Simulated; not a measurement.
## Formation energy and levels of the hydrogen interstitial H_i (antibonding, by C) in C (Fd-3m)

Wanted: the transition levels of a hydrogen interstitial in C (Fd-3m), from a cell of 128 host atoms with 1 H put in.

Main program and level: unnamed code; place-levels on PBEsol runs: charge-transition levels and formation energies with image-charge correction and potential alignment at the atomic sites.

**Measured values to reproduce.**

“Enhanced Electron Emission Performance and Air‐Surface Stability in ScO‐Terminated Diamond for Thermionic Energy Converters” (2024, pmc:11600692) quotes from earlier work for C, diamond (bulk crystal): band gap (experimental band gap used as input) 5.47 eV [Literature experimental gap used as input, no source or temperature given; indirect gap …].

### 1. The structure

The cell holds 129 atoms: 128 C and 1 H. Its edges and angles: a = 10.052 Å, b = 10.052 Å, c = 10.052 Å, α = 60.0°, β = 60.0°, γ = 60.0°. It derives from C (space group Fd-3m). Nearest the centre at fractional (0.634, 0.455, 0.455): H129 at 0.00 Å, C85 at 1.10 Å, C86 at 1.57 Å, C78 at 1.57 Å, C84 at 1.57 Å, C117 at 1.74 Å, C115 at 1.74 Å, C109 at 1.74 Å.

Screening for the image-charge correction: ε∞ = 5.87, ε0 = 5.87, from a response run on this crystal (DFPT, PBEsol) at that run's own cell.

The cell's shortest repeat is 10.1 Å.

### 2. Charge states

A transition level is the Fermi level at which two charge states cost the same, so each charge needs its own total energy, at its own relaxed structure.

Random displacements of about 0.05 Å break the site symmetry at the start, so that the relaxation can reach a distorted minimum if there is one. Forces are taken at one point at (¼, ¼, ¼). The cell holds 1 electron more than the neutral one, with a uniform background that keeps it neutral on the whole.

The sampling was tested on the host first: at the k-points planned (1x1x1 shifted 0.25 0.25 0.25) its energy lies 0.034 eV an atom from the dense-mesh value, so the final energies take a denser sampling.

One state's input; the others differ in charge, spin, start and seed, and in occupations where the table says so.

The input, qm1.relax/input.yaml:

```yaml
crystal:
  lattice:
    - [0.0, 7.107606, 7.107606]
    - [7.107606, 0.0, 7.107606]
    - [7.107606, 7.107606, 0.0]
  atoms:
    - { symbol: C, position: [0.0, 0.0, 0.0] }
    - { symbol: C, position: [0.0625, 0.0625, 0.0625] }
[... 51 atom lines left out ...]
    - { symbol: C, position: [0.3125, 0.5625, 0.5625] }
[... 22 atom lines left out ...]
    - { symbol: C, position: [0.5, 0.25, 0.5] }
    - { symbol: C, position: [0.5625, 0.3125, 0.5625] }
    - { symbol: C, position: [0.5, 0.25, 0.75] }
    - { symbol: C, position: [0.5625, 0.3125, 0.8125] }
[... 2 atom lines left out ...]
    - { symbol: C, position: [0.5, 0.5, 0.25] }
    - { symbol: C, position: [0.5625, 0.5625, 0.3125] }
    - { symbol: C, position: [0.5, 0.5, 0.5] }
    - { symbol: C, position: [0.5625, 0.5625, 0.5625] }
    - { symbol: C, position: [0.5, 0.5, 0.75] }
[... 3 atom lines left out ...]
    - { symbol: C, position: [0.5, 0.75, 0.25] }
    - { symbol: C, position: [0.5625, 0.8125, 0.3125] }
    - { symbol: C, position: [0.5, 0.75, 0.5] }
[... 14 atom lines left out ...]
    - { symbol: C, position: [0.8125, 0.3125, 0.3125] }
    - { symbol: C, position: [0.75, 0.25, 0.5] }
    - { symbol: C, position: [0.8125, 0.3125, 0.5625] }
[... 4 atom lines left out ...]
    - { symbol: C, position: [0.75, 0.5, 0.25] }
    - { symbol: C, position: [0.8125, 0.5625, 0.3125] }
    - { symbol: C, position: [0.75, 0.5, 0.5] }
[... 11 atom lines left out ...]
    - { symbol: H, position: [0.634029, 0.455324, 0.455324] }
  host:
    repeats: [4, 4, 4]
    atoms:
      - { symbol: C, position: [0.0, 0.0, 0.0] }
      - { symbol: C, position: [0.25, 0.25, 0.25] }
total_charge: -1
basis:
  ecutwfc: 420
  xc_grid: 2
hamiltonian:
  xc: pbesol
kpoints:
  mp_grid: { grid: [1, 1, 1], shift: [0.25, 0.25, 0.25] }
scf:
  occupations: { method: fixed }
  max_iter: 60
output:
  forces: true
  charged_corrections:
    epsilon: 5.87
    static_epsilon: 5.87
    defect_position: [0.634029, 0.455324, 0.455324]
relax:
  f_tol: 0.02
  max_steps: 80
  random_displacement: { amplitude: 0.05, seed: 636 }
checkpoint:
  write: "../qm1.relax.run"
  compress: false
  write_wavefunctions: true
  write_every: 100000
```

On the command line:

```
dft run input.yaml --threads 8 --pin off --max-ram 22609MiB --backend cpu --events-out ev --progress --plain --runs-dir out
```

The relaxed structure is kept and the sampling changed to a 2×2×2 shifted mesh.

The run of this state that the levels use, under PBEsol:

The input, qm1.point/input.yaml:

```yaml
crystal:
  checkpoint: "../qm1.relax.run"
  host: checkpoint
total_charge: -1
basis:
  ecutwfc: 420
  xc_grid: 2
hamiltonian:
  xc: pbesol
kpoints:
  mp_grid: { grid: [2, 2, 2], shift: [0.5, 0.5, 0.5] }
scf:
  occupations: { method: fermi_dirac, width: 0.01 }
  max_iter: 60
output:
  forces: true
  eigenvalues: true
  charged_corrections:
    epsilon: 5.87
    static_epsilon: 5.87
    defect_position: [0.634029, 0.455324, 0.455324]
  eigenstates: { localisation: true }
  populations: true
  band_densities: [{ bands: [v1, v1] }, { bands: [c1, c1] }]
  write_density: true
  write_potential: true
  volumetric_format: npy
checkpoint:
  read: "../qm1.relax.run"
  write: "../qm1.point.run"
  compress: false
  write_wavefunctions: false
  write_every: 100000
```

Relaxations under PBEsol at one point at (¼, ¼, ¼); times on 8 threads of Arm Neoverse V2, shared host:

```
charge  moment (μB)  occupations    outcome  steps  largest displacement against the far atoms (Å)     time
    −1            0        fixed  converged      8                                            0.33     85 s
     0            1        fixed  converged      6                                            0.44    2 min
    +1            0        fixed  converged     14                                            0.71  3.5 min
```

Single points under PBEsol at a 2×2×2 shifted mesh; times on 8 threads of Arm Neoverse V2, shared host:

```
charge  moment (μB)  occupations    outcome   time
    −1            0  fermi-dirac  converged   67 s
     0            1  fermi-dirac  converged  3 min
    +1            0  fermi-dirac  converged   89 s
```

Distances (Å) from H129 to the nearest atoms after relaxation with PBEsol:

```
charge  moment (μB)      1.      2.      3.      4.      5.      6.
    −1            0  C 1.11  C 1.62  C 1.62  C 1.63  C 1.75  C 1.75
     0            1  C 1.54  C 1.54  C 1.54  C 1.55  C 1.80  C 1.80
    +1            0  C 1.16  C 1.16  C 1.68  C 1.68  C 2.05  C 2.05
```

### 3. Levels against the band edges, PBEsol

A charged cell interacts with its images and the background, and its potential has another zero than the host's. place-levels removes the first by a point-charge model, screened by the static dielectric constant since the ions have relaxed around the charge, and the second by comparing potentials at atoms far from the defect.

The host is a run of the defect-free crystal in the same cutoffs, grids and k-points, so that basis and sampling errors cancel in part in the differences. The host is run in a cell of 2 atoms on a matching mesh. Its band edges are searched through the zone by a band path, so the gap is smaller than, or equal to, that on the mesh. Chemical potentials are energies per atom of H (H2 molecule), run with the same functional and cutoff.

The input, levels.point.yaml:

```yaml
host:
  run: host.point.run
states: [qm1.point.run, q0_M1.point.run, qp1.point.run]
geometry_from:
  qm1.point.run: qm1.relax.run
  q0_M1.point.run: q0_M1.relax.run
  qp1.point.run: qp1.relax.run
  host.point.run: host.relax.run
chemical_potentials:
  H:
    energy: -15.609288
    dataset: "<sha256 of the dataset>"
epsilon: 5.87
static_epsilon: 5.87
vertical:
  - { from: qm1.point.run, to: qm1.point_neutral.run }
  - { from: qp1.point.run, to: qp1.point_neutral.run }
```

On the command line:

```
dft place-levels levels.point.yaml -- --threads 8 --pin off --max-ram 22609MiB
```

Numbers of over 12 decimals in the logs are rounded to 6 here.

The log of the run:

```text
[... repeated set-up lines and file paths are left out, and long positions are rounded to six places ...]
(+1/0) 2.089 eV above the valence edge, 1.929 eV under the conduction edge
(0/-1) 3.293 eV above the valence edge, 0.725 eV under the conduction edge
formation energy of charge +1: +3.860 eV with the Fermi level at the valence edge
formation energy of charge 0: +5.949 eV with the Fermi level at the valence edge
formation energy of charge -1: +9.242 eV with the Fermi level at the valence edge
vertical -1 to 0: no energy, since no alignment is typed
  the change from vertical[0].from (qm1.point.run) to vertical[0].to (qm1.point_neutral.run): by its potential at epsilon 5.87 it stands at 0.467 0.516 0.516, with an rms radius of about 2.4 Å (2.0 0.9 0.9 Å across the planes of the cell's vectors); [...]
vertical +1 to 0: no energy, since no alignment is typed
  the change from vertical[1].from (qp1.point.run) to vertical[1].to (qp1.point_neutral.run): by its potential at epsilon 5.87 it stands at 0.538 0.526 0.530, with an rms radius of about 1.3 Å (0.7 0.7 0.7 Å across the planes of the cell's vectors); [...]
  edges by pbesol, gap 4.018 eV; the host is sampled to repeats of 20.10 Å
  the defect's cells are sampled to repeats of 20.10 Å, like sampling
  charge +1: -31598.7475 eV with its correction of +0.407 eV, at epsilon 5.87, aligned at sites: +0.0024 eV, mean over 38 atomic sites at or beyond 5.03 Å from the defect at [0.6340, 0.4553, 0.4553], with +0.001719 for the charge's moments and without [...]
  charge 0: +0.000 eV for its dipole among its images, +0.000 omitted
  charge -1: -31566.3613 eV with its correction of +0.332 eV, at epsilon 5.87, aligned at sites: +0.0636 eV, mean over 38 atomic sites at or beyond 5.03 Å from the defect at [0.6340, 0.4553, 0.4553], with +0.009674 for the charge's moments and without [...]
  of states[0] (qm1.point.run): it parts from the run at its places by a charge that spreads by about 2 Å along one vector (1.4 Å or more is wide), by its potential at epsilon 5.87, taken for that of held ions (one typed too small widens it), where the cell [...]
  of vertical[0].from (qm1.point.run): it parts from the run at its places by a charge that spreads by about 2 Å along one vector (1.4 Å or more is wide), by its potential at epsilon 5.87, taken for that of held ions (one typed too small widens it), where the [...]
```

Run time: 0.74 s. Hardware: 8 threads of Arm Neoverse V2, shared host.

Levels between the charges placed, in eV above the valence top:

```
        gap (eV)  (+1/0)  (0/−1)
PBEsol      4.02    2.09    3.29
```

Corrections by state:

```
charge  moment (μB)  image terms and alignment (eV)  band filling (eV)  ε used  over the lowest of its charge, as the program ranks them, band filling apart (eV)
    +1          0.0                           0.407                  -    5.87                                                                              0.000
     0          1.0                           0.000                  -       -                                                                              0.000
    −1          0.0                           0.332                  -    5.87                                                                              0.000
```

The charged structures listed were also run neutral, and place-levels reads from each pair, by the potential or the spins, how wide the charge is by which they differ; that can be the carrier of either run.

```
charge  rms radius (Å)  spread where it is widest against the cell (Å)  wide from (Å)  reading
    +1             1.3                                            0.73           1.42   narrow
    −1             2.4                                            2.00           1.42     wide
```

The neutral runs of these pairs need not share the spin of the lowest neutral state, and very wide values only mean spread over the cell.

From the program's caveats on the states, each cut to its opening words:

- charge −1: it parts from the run at its places by a charge that spreads by about 2 Å along one vector (1.4 Å or more is wide), by its potential at epsilon 5.87, taken for [...]

Chemical potentials of the elements' reference phases, run alike. Formation energy by charge state (elemental references; gap 4.02 eV):

```
charge  at valence top (eV)  at conduction bottom (eV)  correction included (eV)
    +1                 3.86                       7.88                      0.41
     0                 5.95                       5.95                      0.00
    −1                 9.24                       5.22                      0.33
```

| Fermi level (eV) | lowest formation energy (eV) |
| --- | --- |
| 0.00 | 3.86 |
| 0.36 | 4.22 |
| 0.73 | 4.59 |
| 1.09 | 4.95 |
| 1.46 | 5.32 |
| 1.82 | 5.68 |
| 2.19 | 5.95 |
| 2.56 | 5.95 |
| 2.92 | 5.95 |
| 3.29 | 5.95 |
| 3.65 | 5.59 |
| 4.02 | 5.22 |

### 4. Effect of the sampling

The relaxations' own energies give the levels at their sampling, for comparison.

The input, levels.relax_mesh.yaml:

```yaml
host:
  run: host.relax.run
states: [qm1.relax.run, q0_M1.relax.run, qp1.relax.run]
chemical_potentials:
  H:
    energy: -15.609288
    dataset: "<sha256 of the dataset>"
```

On the command line:

```
dft place-levels levels.relax_mesh.yaml -- --threads 8 --pin off --max-ram 22609MiB
```

The log of the run:

```text
(+1/0) 1.989 eV above the valence edge, 2.020 eV under the conduction edge
(0/-1) 3.139 eV above the valence edge, 0.871 eV under the conduction edge
formation energy of charge +1: +3.857 eV with the Fermi level at the valence edge
formation energy of charge 0: +5.846 eV with the Fermi level at the valence edge
formation energy of charge -1: +8.985 eV with the Fermi level at the valence edge
  edges by pbesol, gap 4.009 eV; the host is sampled to repeats of 10.05 Å
[... the lines on each state left out ...]
```

The job ended after 0.24 s (8 threads).

Levels between neighbouring charges, in eV above the valence top:

```
                        gap (eV)  (+1/0)  (0/−1)
one point at (¼, ¼, ¼)      4.01    1.99    3.14
  a 2×2×2 shifted mesh      4.02    2.09    3.29
```

Going from one point at (¼, ¼, ¼) to a 2×2×2 shifted mesh moves the levels that carry no band-filling term by up to 0.15 eV and formation energies against the elements by up to 0.26 eV.

### 5. Outcome

```
gap of the host                                                             : 4.02 eV (PBEsol)
level (plus 1/0)                                                            : 2.09 eV above the valence top
level (0/minus 1)                                                           : 3.29 eV above the valence top
lowest of the charges placed, just above the valence top (0.02 eV)          : +1
lowest of the charges placed, just below the conduction bottom (0.02 eV)    : −1
lowest formation energy at mid-gap of the charges run, elemental references : 5.87 eV
```

Of the charges placed (−1, 0 and +1), the lowest changes at 2.09 eV (+1/0) and 3.29 eV (0/−1) above the valence top, in a gap of 4.02 eV. Charges above +1 and below −1 were not placed, so these runs say nothing of levels that involve them. States placed: +1 at 0 μB; 0 at 1 μB; −1 at 0 μB. Other spin states or structures, where not listed, weren't placed. H is taken at its element; compounds, which aren't counted here, bound the chemical potentials and would shift these formation energies. Going from one point at (¼, ¼, ¼) to a 2×2×2 shifted mesh moves the levels that carry no band-filling term by up to 0.15 eV and formation energies against the elements by up to 0.26 eV. What this leaves open: PBEsol makes the gap too small and tends to spread out bound carriers; force components of up to 0.27 eV/Å remain in a run at the final settings.

Calculation against experiment:

| quantity | measured | PBEsol |
| --- | --- | --- |
| band gap (least gap of the host) (eV) | 5.47 | 4.02 (-1.45 eV) |

Measured values from pmc:11600692 (2024).

How well it matches: The band gap is off by -1.45 eV: a clear miss. Local and semilocal functionals usually give gaps below the measured ones. Zero-point and thermal motion shift the measured gap.

[Logs are printed without paths, hosts, clocks, repeated set-up lines and the standing remarks that a program may print on its own settings, such as how far it seeks lower states.]

[Hosts, paths, dates, database ids (printed as entryN), source tags and the programs' standing remarks are cut or masked in the printed files.]

[Where a table of states has a column of steps, it counts the stored structures, which are thinned; the runs took as many ionic steps or more.]

[A defect's name tells the site on which it was built; relaxed atoms can leave that site.]

[For some hosts the program warned that the k-mesh of the response run may be too coarse for force constants and the static dielectric constant; such warnings are not shown here.]
